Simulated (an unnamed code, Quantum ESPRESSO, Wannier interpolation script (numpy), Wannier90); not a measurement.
# AlPt: spin Hall conductivity from Wannier functions, part 2 of 2

How well does AlPt turn a charge current into a spin current?

Quantum ESPRESSO and Wannier90; PBEsol, plane waves, spinors with spin–orbit coupling; Wannier interpolation.

So far. Step 2 (The state with spin–orbit coupling): The run, held to time reversal, converged; its Fermi energy lies at 17.08 eV on this program's zero.

## (7) Check of the interpolation

Level of this step: PBEsol plane-wave DFT on spinors with spin-orbit coupling, PseudoDojo norm-conserving fully relativistic potentials; Wannier interpolation (Wannier90).

Before any sum the model is held against the path.

File w.win:

```
(the same file with)
geninterp = true
```

Run with:

```sh
$ OMP_NUM_THREADS=1 postw90.x w > geninterp.out
```

The program printed:

```text
[excerpt: banners, tables of k-points and intermediate centres left out]
                                    SYSTEM
                                    ------
                              Lattice Vectors (Ang)
                    a_1     3.091546   0.000000   0.000000
                    a_2     0.000000   3.091546   0.000000
                    a_3     0.000000   0.000000   3.091546
                   Unit Cell Volume:      29.54794  (Ang^3)
                        Reciprocal-Space Vectors (Ang^-1)
                    b_1     2.032376   0.000000   0.000000
                    b_2     0.000000   2.032376   0.000000
                    b_3     0.000000   0.000000   2.032376
 *----------------------------------------------------------------------------*
 |   Site       Fractional Coordinate          Cartesian Coordinate (Ang)     |
 +----------------------------------------------------------------------------+
 | al   1   0.00000   0.00000   0.00000   |    0.00000   0.00000   0.00000    |
 | pt   1   0.50000   0.50000   0.50000   |    1.54577   1.54577   1.54577    |
 *----------------------------------------------------------------------------*
 *-------------------------------- POSTW90 -----------------------------------*
 |  Number of Wannier Functions               :                26             |
 |  Number of electrons per state             :                 1             |
 |  Scissor shift applied to conduction bands :             0.000             |
 |  Number of valence bands                   :       not defined             |
 |  Fermi energy (eV)                         :             0.000             |
 |  Output verbosity (1=low, 5=high)          :                 1             |
 |  Timing Level (1=low, 5=high)              :                 1             |
[... cut ...]
 |  Global interpolation k-points defined     :                 F             |
 *----------------------------------------------------------------------------*
 *----------------------------------------------------------------------------*
 *------------------------Generic Band Interpolation--------------------------*
 |  Compute Properties at given k-points      :                 T             |
 |  Calculate band gradients                  :                 F             |
 |  Write data into a single file             :                 T             |
 *----------------------------------------------------------------------------*
 *---------------------------------- K-MESH ----------------------------------*
 +----------------------------------------------------------------------------+
 |                    Distance to Nearest-Neighbour Shells                    |
 |                    ------------------------------------                    |
 |          Shell             Distance (Ang^-1)          Multiplicity         |
 |          -----             -----------------          ------------         |
 +----------------------------------------------------------------------------+
 | The b-vectors are chosen automatically                                     |
 | The following shells are used:                       1                     |
 +----------------------------------------------------------------------------+
 |                        Shell   # Nearest-Neighbours                        |
 |                        -----   --------------------                        |
 |                          1               6                                 |
 +----------------------------------------------------------------------------+
 | Completeness relation is fully satisfied [Eq. (B1), PRB 56, 12847 (1997)]  |
 +----------------------------------------------------------------------------+
 |                  b_k Vectors (Ang^-1) and Weights (Ang^2)                  |
 |                  ----------------------------------------                  |
 |            No.         b_k(x)      b_k(y)      b_k(z)        w_b           |
 |            ---        --------------------------------     --------        |
 +----------------------------------------------------------------------------+
 |                           b_k Directions (Ang^-1)                          |
 |                           -----------------------                          |
 |            No.           x           y           z                         |
 |            ---        --------------------------------                     |
 +----------------------------------------------------------------------------+
 Reading restart information from file w.chk :
 written on   at 00:47:29 ... done
 *---------------------------------------------------------------------------*
 |                      Generic Band Interpolation routines                  |
 *---------------------------------------------------------------------------*
 |                                All done.                                  |
 *---------------------------------------------------------------------------*
 *===========================================================================*
 *===========================================================================*
 All done: postw90 exiting
```

Wannier model against the run's bands. The electronic bands at the labelled points (eV, zero at the Fermi level; # counts the bands kept):

| point | #7 | #8 | #9 | #10 | #11 | #12 | #13 | #14 |
| --- | --- | --- | --- | --- | --- | --- | --- | --- |
| Γ | -3.02 | -3.02 | -2.24 | -2.24 | 3.00 | 3.00 | 3.92 | 3.92 |
| halfway | -3.45 | -3.45 | -2.52 | -2.52 | 0.14 | 0.14 | 5.34 | 5.34 |
| X | -3.97 | -3.97 | -2.48 | -2.48 | -0.99 | -0.99 | 10.51 | 10.51 |
| halfway | -3.70 | -3.70 | -3.13 | -3.13 | -1.05 | -1.05 | 4.32 | 4.32 |
| M | -3.65 | -3.65 | -3.02 | -3.02 | -1.56 | -1.56 | 0.72 | 0.72 |
| halfway | -3.50 | -3.50 | -3.15 | -3.15 | 0.88 | 0.88 | 1.97 | 1.97 |
| Γ | -3.02 | -3.02 | -2.24 | -2.24 | 3.00 | 3.00 | 3.92 | 3.92 |
| halfway | -3.73 | -3.73 | -3.62 | -3.62 | 2.61 | 2.61 | 2.65 | 2.65 |
| R | -1.53 | -1.53 | 0.21 | 0.21 | 0.42 | 0.42 | 1.87 | 1.87 |
| halfway | -3.56 | -3.56 | -1.85 | -1.85 | -0.86 | -0.86 | 4.05 | 4.05 |
| X | -3.97 | -3.97 | -2.48 | -2.48 | -0.99 | -0.99 | 10.51 | 10.51 |

The same for DFT:

| point | #7 | #8 | #9 | #10 | #11 | #12 | #13 | #14 |
| --- | --- | --- | --- | --- | --- | --- | --- | --- |
| Γ | -3.02 | -3.02 | -2.24 | -2.24 | 3.00 | 3.00 | 3.92 | 3.92 |
| X | -3.97 | -3.97 | -2.48 | -2.48 | -1.01 | -1.01 | 5.95 | 5.95 |
| M | -3.68 | -3.68 | -3.01 | -3.01 | -1.56 | -1.56 | 0.80 | 0.80 |
| Γ | -3.02 | -3.02 | -2.24 | -2.24 | 3.00 | 3.00 | 3.92 | 3.92 |
| R | -1.52 | -1.52 | 0.41 | 0.41 | 0.43 | 0.43 | 2.08 | 2.08 |
| X | -3.97 | -3.97 | -2.48 | -2.48 | -1.01 | -1.01 | 5.95 | 5.95 |

Read from the output:

- miss along the path near the Fermi energy, r.m.s.: 0.0507 eV
- miss along the path near the Fermi energy, largest: 0.1959 eV

## (8) Interpolation on dense meshes

The spin Berry curvature peaks sharply where spin–orbit coupling splits states near the Fermi energy, so the sum is repeated on finer meshes, and a temperature smooths the occupation step.

A script takes Wannier90's subspace and gauge as they are, with no iterations of its own, and reads the exact spin matrices. Pairs of states closer than 0.02 eV are damped in the spin and orbital sums (the key broadening serves the optics alone). Meshes are rounded to multiples of the Wannier mesh, and the results are averaged over the point group, which imposes its zeros and equalities. 

File berry.in:

```
seed = w
model = wannier90
reduce_mesh = true
fermi_energy = 17.07569
temperature = 300
threads = 4
electrons = 13
meshes = 30 30 30  70 70 70  100 100 100
outer_window = 5.12 49.78
frozen_window = 5.12 20.08
broadening = 0.2
```

Run with:

```sh
$ python berry.py berry.in
```

The program printed:

```text
Wannier interpolation of Berry-phase quantities

 bands 54, functions 26, k-points 125 (5 5 5), neighbours 6
 states in the outer window: 48 to 52; frozen: 14 to 18
 subspace: Omega_I = 23.4389 A^2 [...]; least singular value of the projections 2.21e-01; [...]; share on the trial orbitals 0.9767
 total spread 39.8140 A^2
   n      centre (A)                     spread (A^2)
   1    0.0000    0.0000    0.0000     1.5905
   2    0.0000    0.0000    0.0000     1.5905
   3    0.0000    0.0000    0.0000     1.6373
   4    0.0000    0.0000    0.0000     1.6373
   5    0.0000    0.0000    0.0000     1.6373
   6    0.0000    0.0000    0.0000     1.6373
[...]
sums are averaged over 96 operations of the point group (48 with time reversal)
 Fermi level of the model for 13 electrons at 300 K: 16.8654 eV (-210 meV from the typed one)
 model ready after 10 s

 anomalous Hall conductivity at the Fermi level (S/cm)
   mesh            T = 0: yz          zx          xy    |  T: yz          zx          xy       seconds   points summed
   30   30   30          0.0         0.0         0.0  |         0.0         0.0         0.0      16.7     27000
   70   70   70          0.0         0.0         0.0  |         0.0         0.0         0.0       9.9     15000
  100  100  100          0.0         0.0         0.0  |         0.0         0.0         0.0      22.5     35750
 mesh 30 30 30: spin Hall z:xy x:yz y:zx     447.8     447.8     447.8; orbital    -150.2    -150.2    -150.2; Nernst   0.000   0.000   0.000
 mesh 70 70 70: spin Hall z:xy x:yz y:zx     438.0     438.0     438.0; orbital    -138.0    -138.0    -138.0; Nernst   0.000   0.000   0.000
 mesh 100 100 100: spin Hall z:xy x:yz y:zx     437.6     437.6     437.6; orbital    -137.4    -137.4    -137.4; Nernst   0.000   0.000   0.000
 largest part removed by the averaging on the shifted mesh 30 30 30 (noise of model and mesh): ahc 0, shc 16, ohc 44

 at the Fermi level, T = 300 K: states below 13.000, density of states 0.729 /eV a cell
[...]
plasma energies xx yy zz (eV):    7.374    7.374    7.374
[...]
spin Hall conductivity ((hbar/e) S/cm); rows current, columns field
   x         0.0        0.0        0.0
             0.0        0.0      437.6
             0.0     -437.6        0.0
   y         0.0        0.0     -437.6
             0.0        0.0        0.0
           437.6        0.0        0.0
   z         0.0      437.6        0.0
          -437.6        0.0        0.0
             0.0        0.0        0.0
 orbital (atom-centred) Hall conductivity ((hbar/e) S/cm); rows current, columns field
   x         0.0        0.0        0.0
             0.0        0.0     -137.4
             0.0      137.4        0.0
   y         0.0        0.0      137.4
             0.0        0.0        0.0
          -137.4        0.0        0.0
   z         0.0     -137.4        0.0
           137.4        0.0        0.0
             0.0        0.0        0.0
[...]
done after 59 s
```

Elapsed: 60 s, on 4 threads; peak memory 0.4 GiB; 3.8 min of CPU time.

The model misses the run's bands near the Fermi energy by more than 50 meV r.m.s. or 400 meV, so its sums are not taken as properties.

Numbers from this step:

```
least singular value of the projections            : 0.2213
miss along the path near the Fermi energy, r.m.s.  : 0.0507 eV
miss along the path near the Fermi energy, largest : 0.1959 eV
```

## (9) Spin Hall conductivity by postw90

postw90 gives one component by its own formula, as a check of size and sign.

File w.win:

```
(the same file with)
berry = true
berry_task = shc
shc_method = qiao
berry_kmesh = 25 25 25
shc_alpha = 1
shc_beta = 2
shc_gamma = 3
kubo_adpt_smr = false
kubo_smr_fixed_en_width = 0.05
fermi_energy_min = 16.0757
fermi_energy_max = 18.0757
fermi_energy_step = 0.1
```

Run with:

```sh
$ OMP_NUM_THREADS=1 mpirun -n 4 postw90.x w > shc.out
```

The program printed:

```text
[excerpt: banners, tables of k-points and intermediate centres left out]
                                    SYSTEM
                                    ------
                              Lattice Vectors (Ang)
                    a_1     3.091546   0.000000   0.000000
                    a_2     0.000000   3.091546   0.000000
                    a_3     0.000000   0.000000   3.091546
                   Unit Cell Volume:      29.54794  (Ang^3)
                        Reciprocal-Space Vectors (Ang^-1)
                    b_1     2.032376   0.000000   0.000000
                    b_2     0.000000   2.032376   0.000000
                    b_3     0.000000   0.000000   2.032376
 *----------------------------------------------------------------------------*
 |   Site       Fractional Coordinate          Cartesian Coordinate (Ang)     |
 +----------------------------------------------------------------------------+
 | al   1   0.00000   0.00000   0.00000   |    0.00000   0.00000   0.00000    |
 | pt   1   0.50000   0.50000   0.50000   |    1.54577   1.54577   1.54577    |
 *----------------------------------------------------------------------------*
 *-------------------------------- POSTW90 -----------------------------------*
 |  Number of Wannier Functions               :                26             |
 |  Number of electrons per state             :                 1             |
 |  Scissor shift applied to conduction bands :             0.000             |
 |  Number of valence bands                   :       not defined             |
 |  Fermi energy     :      21 steps from   16.076 to   18.076 eV             |
 |  Output verbosity (1=low, 5=high)          :                 1             |
 |  Timing Level (1=low, 5=high)              :                 1             |
[... cut ...]
 +----------------------------------------------------------------------------+
 | Completeness relation is fully satisfied [Eq. (B1), PRB 56, 12847 (1997)]  |
 +----------------------------------------------------------------------------+
 |                  b_k Vectors (Ang^-1) and Weights (Ang^2)                  |
 |                  ----------------------------------------                  |
 |            No.         b_k(x)      b_k(y)      b_k(z)        w_b           |
 |            ---        --------------------------------     --------        |
 +----------------------------------------------------------------------------+
 |                           b_k Directions (Ang^-1)                          |
 |                           -----------------------                          |
 |            No.           x           y           z                         |
 |            ---        --------------------------------                     |
 +----------------------------------------------------------------------------+
 Reading restart information from file w.chk :
 written on   at 00:47:29 ... done
 Reading overlaps from w.mmn in get_AA_R
 Reading spin matrices from w.spn in get_SS_R : Created
 Reading spin matrices from w.spn in get_SHC_R : Created
 Reading overlaps from w.mmn in get_SHC_R
 Properties calculated in module  b e r r y
   * Spin Hall Conductivity
     Qiao's SHC (Phys.Rev.B 98.214402)
     Fermi energy scan
 Calculation started
 Interpolation grid: 25 25 25
 Using fixed smearing
       fixed smearing width    0.050 eV
 Output data files related to Spin Hall conductivity:
   * w-shc-fermiscan.dat
 All done: postw90 exiting
```

T = 0 K, mesh [25, 25, 25]. Table of spin Hall conductivity, z:xy by shift of the Fermi energy, zero at the Fermi energy typed for the model:

```csv
shift of the Fermi energy (eV),"spin Hall conductivity, z:xy ((hbar/e) S/cm)"
-1.000,470
-0.900,496
-0.800,478
-0.700,470
-0.600,439
-0.500,434
-0.400,385
-0.300,370
-0.200,341
-0.100,316
0.000,282
0.100,224
0.200,203
0.300,162
0.400,136
0.500,104
0.600,75.6
0.700,52.2
0.800,-25.9
0.900,-21.8
1.000,-97.8
```

The scan is centred on the Fermi energy typed for the model. At zero temperature and on this coarse mesh it is a rough check.

## (10) Results

```
Hall conductivities : none obtained
```

In words: No Hall value is taken from this chain: the model missed its limits, as told above.

[Logs and program files are shortened in this print: banners, set-up blocks, solver, clock and traceback lines can be left out without a mark of their own.]

[Logs are printed without paths, hosts, clocks, repeated set-up lines and the standing remarks that a program may print on its own settings, such as how far it seeks lower states.]

[Hosts, paths, dates, database ids (printed as entryN), source tags and the programs' standing remarks are cut or masked in the printed files.]

[Where a cell is said to come from a database of computed structures, the database is the Materials Project.]

[Lattice constants of own cells that a recipe calls measured were typed without a cited source.]

[This study's Quantum ESPRESSO runs used version 7.5.]
